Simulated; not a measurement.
# What other settings do to the phonons of TmSb (Fm-3m), part 2 of 2

Which inputs matter for the phonons of TmSb (Fm-3m), and which break the run?

DFT LDA, scalar-relativistic, plane waves, PAW.

So far, highest frequency on the path or at a solved wavevector (cm⁻¹): step 3 (the dispersion) 148.

The database entry behind the starting cell differs from later determinations by our own check (an axis about 0.4 % long against later determinations), so it need not match the best structure at ambient conditions.

In doubt: a part-filled 4f shell, where there is one, can sit in one of many states, so energies may not be the lowest and differences between runs may mislead; derivatives with an open 4f shell can jump between states, which bears on forces and vibrations.

**4. Test: a path without a q mesh**

The change under test: a path without a q mesh. Against the base run the input also has a cap on SCF iterations.

input.yaml reads:

```yaml
crystal:
  lattice:
    - [0.0, 3.0207493261, 3.0207493261]
    - [3.0207493261, 0.0, 3.0207493261]
    - [3.0207493261, 3.0207493261, 0.0]
  atoms:
    - { symbol: Tm, position: [0.5, 0.5, 0.5], spin: 1.56 }
    - { symbol: Sb, position: [0.0, 0.0, 0.0] }
kpoints:
  mp_grid: { grid: [12, 12, 12] }
hamiltonian:
  xc: lda
scf:
  occupations: { method: gaussian, width: 0.15 }
  max_iter: 60
output:
  eigenvalues: true
  populations: true
magnetization:
  spin_polarized: true
phonons:
  method: dfpt
  qpath: { path: [[0, 0, 0], [0.5, 0, 0]], npoints: 10 }
```

On the command line:

```
> dft run input.yaml --threads 4 --pin off --max-ram 14336MiB --backend cpu --events-out ev --progress --plain --runs-dir out
```

Numbers of over 12 decimals in the logs are rounded to 6 here.

Output:

```text
Error: invalid value for `phonons.qpath`: set with method: dfpt but no qmesh — the dispersion is interpolated from the force constants that qmesh's solves give; without qmesh the run has at most the zone centre's force constants, and it interpolates nothing from them; set qmesh ([4, 4, 4], say), the mesh of wave vectors that is solved, alongside qpath
```

Wall time 0.02 s (4 threads of Arm Neoverse V1, shared host); peak memory 0.031 GiB.

The input was rejected at the start.

The program's message: “Error: invalid value for `phonons.qpath`: set with method: dfpt but no qmesh — the dispersion is interpolated from the force constants that qmesh's solves give; without qmesh the run has at most the z …”

The fault put into the input: a path without a q mesh.

**5. Test: response accuracy high**

The change under test: response accuracy high. The key sets when the response loops end. Against the base run the input also has a 2×2×2 q mesh.

input.yaml, the sections that differ from step 4:

```yaml
scf:
  occupations: { method: gaussian, width: 0.15 }
phonons:
  method: dfpt
  qmesh: [2, 2, 2]
  temperatures: { t_max: 1000, t_step: 50 }
  qpath:
    path:
      - [[0.0, 0.0, 0.0], [0.5, 0.0, 0.5], [0.625, 0.25, 0.625]]
      - [[0.375, 0.375, 0.75], [0.0, 0.0, 0.0], [0.5, 0.5, 0.5], [0.5, 0.25, 0.75], [0.5, 0.0, 0.5]]
    npoints: 10
  response_accuracy: high
# crystal, kpoints, hamiltonian, output, magnetization: as in step 4
```

Output:

```text
[...]
Crystal: 2 atoms, lattice volume = 55.128 Å³
Basis set: ecut = 420 eV, 1067 PW (Γ), exchange–correlation on 60×60×60 points (8 copies of the dense FFT grid, shifted against one another)
Bands: 24, of which v1, the nominal top of the filled ones, is band 19 counted from 1 (18 counted from 0)
Symmetry: 48 space group operations
[...]
k-points: 72 of 1728
[...]
Starting moments: Σ|m| = 1.56 μB on 1 of 2 sites
[...]
SCF 1 converged in 15 iterations: F = -19020.008924 eV  dr2 = 2.41e-10
[...]
SCF iter   8: F=-19020.008924 eV  HF=-19020.008924 eV  |F-HF|=1.09e-11  |Δ(HF+E_count)|=  3.64e-12  Δρ=1.18e-7 (↑5.09e-8 ↓1.18e-7)  dr2=7.39e-12  dr2_m=9.71e-13  M=1.497 μB ∫|m|=1.497 μB  ethr=1.00e-12  ⟨swp⟩=5.0  Hψ=17092  notcnv=0
SCF 2 converged in 8 iterations: F = -19020.008924 eV  dr2 = 7.39e-12
[...]
SCF iter  10: F=-19020.008924 eV  HF=-19020.008924 eV  |F-HF|=7.28e-12  |Δ(HF+E_count)|=  3.64e-12  Δρ=1.26e-7 (↑1.74e-8 ↓1.26e-7)  dr2=7.59e-12  dr2_m=1.62e-12  M=1.497 μB ∫|m|=1.497 μB  ethr=1.00e-12  ⟨swp⟩=2.6  Hψ=10637  notcnv=0
SCF 3 converged in 10 iterations: F = -19020.008924 eV  dr2 = 7.59e-12
[...]
SCF converged after 8 iterations
Magnetization: 1.4970 μB (19.7485 up, 18.2515 down)
Absolute magnetization: 1.4971 μB (∫|ρ↑−ρ↓|, with the PAW one-centre terms)
[...]
Per-site moments (μB) at R_I (Å): [(1.422203, 1.246059), (0.030133, 1.246059)]
Free energy (F): -19020.008924 eV
[...]
Internal energy: -19019.845437 eV  (E = F + TS)
E sigma→0 (E₀):  -19019.927181 eV
Entropy (-TS):   -0.163487 eV (-81.743 meV/atom)
Fermi energy:    11.215878 eV
[...]
--- Band table (eV; the first three rows and the last of 144) ---
  k-point 0 ↑: bands = [... 15 lower, 10.0451, 10.0516, 12.8921, 12.8921, 12.8921, 13.5475, 13.5475, 13.5475, ... 1 higher]
  k-point 1 ↑: bands = [... 15 lower, 10.0452, 10.0531, 12.0481, 12.4082, 12.4082, 13.7307, 13.7307, 13.8733, ... 1 higher]
  k-point 2 ↑: bands = [... 15 lower, 10.0456, 10.0568, 10.9048, 11.7045, 11.7045, 14.0357, 14.0385, 14.0385, ... 1 higher]
  k-point 71 ↓: bands = [... 15 lower, 11.0912, 11.0912, 11.0945, 11.1162, 11.1966, 15.0516, 15.0516, 15.1608, ... 1 higher]
[...]
ASR residual: 1.187e-4 → 0.000e0 eV/Å²; symmetrization residual: 6.479e-8 eV/Å²
  ASR residual per site (eV/Å²): 1.19e-4 6.85e-5
  Γ frequencies (cm⁻¹): 0.00 0.00 0.00 145.45 145.45 145.45
--- Phonons (arbitrary-q DFPT): 3 irreducible q on the 2×2×2 mesh ---
[...]
interpolated dispersion: 62 rows × 6 modes
[...]
--- Löwdin populations: 2 sites ---
  site symbol       q [e]    m [muB]
     0     Tm     23.2067     1.4134
     1     Sb     14.7533     0.0792
  spilling = 0.001053 (of n_electrons = 38.000000)
```

Elapsed: 3.7 min, on 4 threads; peak memory 3.2 GiB.

Numbers from this step:

```
sum-rule residual before enforcement                  : 1.19e-4 eV/Å²
mean frequency                                        : 99.9 cm⁻¹
Debye temperature (second moment)                     : 198 K
logarithmic mean frequency                            : 91.2 cm⁻¹
lowest mode on the q mesh (acoustic modes at Γ apart) : 43.37 cm⁻¹
zero-point energy per atom                            : 18.59 meV
vibrational entropy at 300 K                          : 45.85 J/(mol atoms K)
```

Frequencies (cm⁻¹) solved at each irreducible wavevector; negative means imaginary. Frequencies by wavevector, by row:

| q in reciprocal lattice units | star | mode 1 | mode 2 | mode 3 | mode 4 | mode 5 | mode 6 |
| --- | --- | --- | --- | --- | --- | --- | --- |
| 0 0 0 | 1 | 0 | 0 | 0 | 145.4 | 145.4 | 145.4 |
| 0 0 -0.5 | 4 | 95.1 | 95.1 | 107.7 | 111.1 | 111.1 | 113.9 |
| 0 -0.5 -0.5 | 3 | 43.4 | 43.4 | 52.5 | 146.4 | 146.4 | 148.4 |

Patterns of degenerate modes are one choice out of their space. Modes at Γ, with each element's share of the kinetic energy:

| mode | frequency (cm⁻¹) | symmetry | Tm % | Sb % |
| --- | --- | --- | --- | --- |
| 1 | 0.0 | acoustic | 58 | 42 |
| 2 | 0.0 | acoustic | 58 | 42 |
| 3 | 0.0 | acoustic | 58 | 42 |
| 4 | 145.4 | T1u | 42 | 58 |
| 5 | 145.4 | T1u | 42 | 58 |
| 6 | 145.4 | T1u | 42 | 58 |

With response accuracy high the modes at Γ move by less than 0.1 cm⁻¹.

**6. Results**

```json
{
 "highest optical mode at the zone centre (no LO-TO term), base": "145 cm⁻¹",
 "lowest optical zone-centre mode, base": "145 cm⁻¹",
 "highest optical mode at the zone centre (no LO-TO term), response accuracy high": "145 cm⁻¹",
 "lowest optical zone-centre mode, response accuracy high": "145 cm⁻¹"
}
```

**Reading.** With a path without a q mesh the run was refused at the start: a path without a q mesh. With response accuracy high the modes at Γ move by less than 0.1 cm⁻¹. The ferromagnetic order comes from parallel starting moments and need not be the ground state. With no gap, or one that is small against the smearing, the frequencies hang on the k mesh and the smearing, most of all near Kohn anomalies. The 4f shell is treated without a U, so valence and screening may be off. Spin-orbit coupling is left out, which can matter for the heavy elements here. These are harmonic frequencies at zero temperature: anharmonic shifts, linewidths and thermal expansion are left out.

[Logs are printed without paths, hosts, clocks, repeated set-up lines and the standing remarks that a program may print on its own settings, such as how far it seeks lower states.]

[Hosts, paths, dates, database ids (printed as entryN), source tags and the programs' standing remarks are cut or masked in the printed files.]
